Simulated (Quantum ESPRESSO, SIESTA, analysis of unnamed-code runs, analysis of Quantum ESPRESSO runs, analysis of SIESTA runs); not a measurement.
# B_Si in SiC (F-43m): how far do the levels depend on the basis and the program? (SIESTA and Quantum ESPRESSO), part 2 of 2

Question: at which Fermi levels does B_Si in SiC (F-43m) change its charge, and how much of the answer depends on the basis and the program? The model is a cell of 54 host atoms with 1 Si taken out and 1 B put in.

SIESTA and Quantum ESPRESSO ; SIESTA numerical-orbital DFT, PBEsol, DZP basis, PseudoDojo 0.4.1 potentials converted to PSML; charged supercells in a uniform background, point-charge correction with alignment at far sites.

So far. Step 2 (Band edges): The gap at this level is 1.23 eV. Step 3 (Relaxing each charge state): Against the host's sites the lattice moves most at charge 0 (0.14 Å); the smallest move among the states is 0.13 Å.

### 4. Corrections and levels (continued)

Limit set by the element alone; other compounds of these elements are not counted. Chemical potentials from the elements' reference states: C 0.00 eV, Si -0.50 eV, B 0.00 eV. Formation energies (C-rich), with the Fermi level at the valence top and at the conduction bottom (gap 1.23 eV):

| charge | at valence top (eV) | at conduction bottom (eV) | correction included (eV) |
| --- | --- | --- | --- |
| 0 | 1.95 | 1.95 | 0.00 |
| −1 | 2.09 | 0.86 | 0.14 |

Fermi level (eV), lowest formation energy (eV) and a bar from the least value:
```
     0.00       1.95 ##############################
     0.11       1.95 ##############################
     0.22       1.87 ############################
     0.34       1.75 #########################
     0.45       1.64 ######################
     0.56       1.53 ##################
     0.67       1.42 ###############
     0.79       1.31 ############
     0.90       1.19 #########
     1.01       1.08 ######
     1.12       0.97 ###
     1.23       0.86
```

Limit set by the element alone; other compounds of these elements are not counted. Chemical potentials from the elements' reference states: Si 0.00 eV, C -0.50 eV, B 0.00 eV. Formation energies (Si-rich), with the Fermi level at the valence top and at the conduction bottom (gap 1.23 eV):

| charge | at valence top (eV) | at conduction bottom (eV) | correction included (eV) |
| --- | --- | --- | --- |
| 0 | 2.45 | 2.45 | 0.00 |
| −1 | 2.59 | 1.36 | 0.14 |

(Fermi level (eV), lowest formation energy (eV)): (0.00, 2.45), (0.11, 2.45), (0.22, 2.37), (0.34, 2.25), (0.45, 2.14), (0.56, 2.03), (0.67, 1.92), (0.79, 1.81), (0.90, 1.69), (1.01, 1.58), (1.12, 1.47), (1.23, 1.36)

So at this level: (0/−1) at 0.14 eV (0.00 without the correction), in a gap of 1.23 eV. Before or after the correction (0/−1) lies near a band edge or past it: the carrier may then sit in a band, where the correction doesn't apply, so this need not be the level of a bound state.

### 5. Quantum ESPRESSO, plane waves, PBEsol, 2×2×2

The same functional and the same PseudoDojo potentials in plane waves, on the same structures: what changes is the basis alone.

The input, pw.in:

```
&CONTROL
  calculation = 'scf'
  prefix = 'pwscf'
  outdir = './tmp'
  pseudo_dir = './pseudo'
  tprnfor = .true.
  disk_io = 'low'
/
&SYSTEM
  ibrav = 0
  nat = 54
  ntyp = 3
  ecutwfc = 82
  nbnd = 112
  occupations = 'smearing'
  smearing = 'fd'
  degauss = 0.00073499
  tot_charge = -1
  nosym = .true.
/
&ELECTRONS
  conv_thr = 5d-08
  electron_maxstep = 100
  mixing_beta = 0.5
/
ATOMIC_SPECIES
Si    28.0850 Si.upf
C     12.0110 C.upf
B     10.8100 B.upf
CELL_PARAMETERS angstrom
   0.0000030000    6.5644080000    6.5644080000
   6.5644080000    0.0000030000    6.5644080000
   6.5644080000    6.5644080000    0.0000030000
ATOMIC_POSITIONS crystal
Si     0.0003866309   -0.0010878364   -0.0003263050
C      0.0832977438    0.0825186938    0.0835964761
[... 15 atom lines left out ...]
C      0.0983691772    0.7439684356    0.7453976588
[... 11 atom lines left out ...]
C      0.4108583515    0.4325917760    0.7451253567
[... 3 atom lines left out ...]
C      0.4098929939    0.7449558061    0.4328505963
B      0.3323344616    0.6665745031    0.6668767392
C      0.4106767712    0.7446855656    0.7444227847
[... 14 atom lines left out ...]
Si     0.6604000670    0.6675467924    0.3375843662
[... 2 atom lines left out ...]
C      0.7498463495    0.7494114282    0.7500242788
K_POINTS automatic
2 2 2 1 1 1
```

The input, pp_potential.in:

```
&INPUTPP
  prefix = 'pwscf'
  outdir = './tmp'
  filplot = 'potential.dat'
  plot_num = 11
/
&PLOT
  nfile = 1
  filepp(1) = 'potential.dat'
  iflag = 3
  output_format = 6
  fileout = 'potential.cube'
/
```

Started as:

```
$ OMP_NUM_THREADS=1 pw.x -in pw.in > pw.out
$ OMP_NUM_THREADS=1 pp.x -in pp_potential.in > pp_potential.out
```

On the kept structures the largest force at this level is 0.09 eV/Å, so they are close to rest here too.

At charge 0 filled and empty levels, counted over both spins and all k-points, touch or overlap: the last carrier shares a level or a band, or the held moment keeps an electron of one spin above an empty level of the other.

By state, in eV; the first energy still holds the atoms taken out or put in:

| charge | moment (μB) | energy over the host, electrons at the valence top | point-charge term | potential shift at far sites | its spread | correction |
| --- | --- | --- | --- | --- | --- | --- |
| −1 | 0 | 37.736 | 0.241 | -0.085 | 0.064 | 0.326 |
| 0 | 1 | 37.926 | 0.000 | - | - | 0.000 |

Against the first level the gap goes from 1.23 to 1.25 eV, and the level that moves most, (0/−1), from 0.14 to 0.14 eV.

### 6. Side by side

Gap and levels in eV, each above its own valence top:

| level of method | gap | (0/−1) | runs |
| --- | --- | --- | --- |
| SIESTA, PBEsol, DZP, 2×2×2 | 1.23 | 0.14 | relaxations |
| Quantum ESPRESSO, plane waves, PBEsol, 2×2×2 | 1.25 | 0.14 | single points |

### 7. Summary of results

- gap of the host (SIESTA, PBEsol): 1.23 eV
- largest difference in a level, orbitals against plane waves: 0.00 eV
- difference in the gap, orbitals less plane waves: -0.02 eV
- level (0/minus 1), SIESTA, PBEsol, DZP, 2×2×2: 0.14 eV above the valence top, near a band edge before or after the correction

At the level trusted most (SIESTA, PBEsol, DZP, 2×2×2) the charge changes at 0.14 eV (0/−1) above the valence top, in a gap of 1.23 eV. Without the point-charge correction (0/−1) would lie near a band edge or past it, so the depth rests on a correction that holds for a bound carrier alone. At charge 0, 66 % of the majority spin on the atoms lies within 4 Å of the centre, against 59 % for an even spread over the atoms of the kind that holds most of it, so that carrier is spread as in a band, and the levels next to it are no levels of a bound state. (0/−1) lies within 0.15 eV of a band edge, so whether the charge beyond is stable at all is within the error of the correction. Orbitals and plane waves agree on the levels within 0.00 eV ((0/−1) differs most) and on the gap within 0.02 eV, so the orbital basis serves for these levels. Of the charges placed (−1 and 0), the lowest changes at 0.14 eV (0/−1) above the valence top, in a gap of 1.23 eV. (0/−1) reaches a band edge before or after the correction; the carrier may then sit in a band, where the point-charge correction doesn't apply and the value depends on how these k-points fill the band, which is not corrected here. Only the charges −1 and 0 were placed; others may be stable too. Compounds of B with the host's elements are not counted; they lower the chemical potential of the dopant and raise these formation energies. Keep in mind: PBEsol makes the gap too small and tends to spread out bound carriers.

[Logs are printed without paths, hosts, clocks, repeated set-up lines and the standing remarks that a program may print on its own settings, such as how far it seeks lower states.]

[Hosts, paths, dates, database ids (printed as entryN), source tags and the programs' standing remarks are cut or masked in the printed files.]

[For some hosts the program warned that the k-mesh of the response run may be too coarse for force constants and the static dielectric constant; such warnings are not shown here.]

[Charge tables in the logs are Mulliken or Hirshfeld populations, whose sizes and signs can differ; where basis functions stand at a vacancy, SIESTA counts their charge against the missing atom's valence.]

[In relaxation paths of CP2K, step 0 can be the structure after the first move, since the trajectory file begins there, and the last row can be the final structure solved once more.]

[This study's Quantum ESPRESSO runs used version 7.5.]
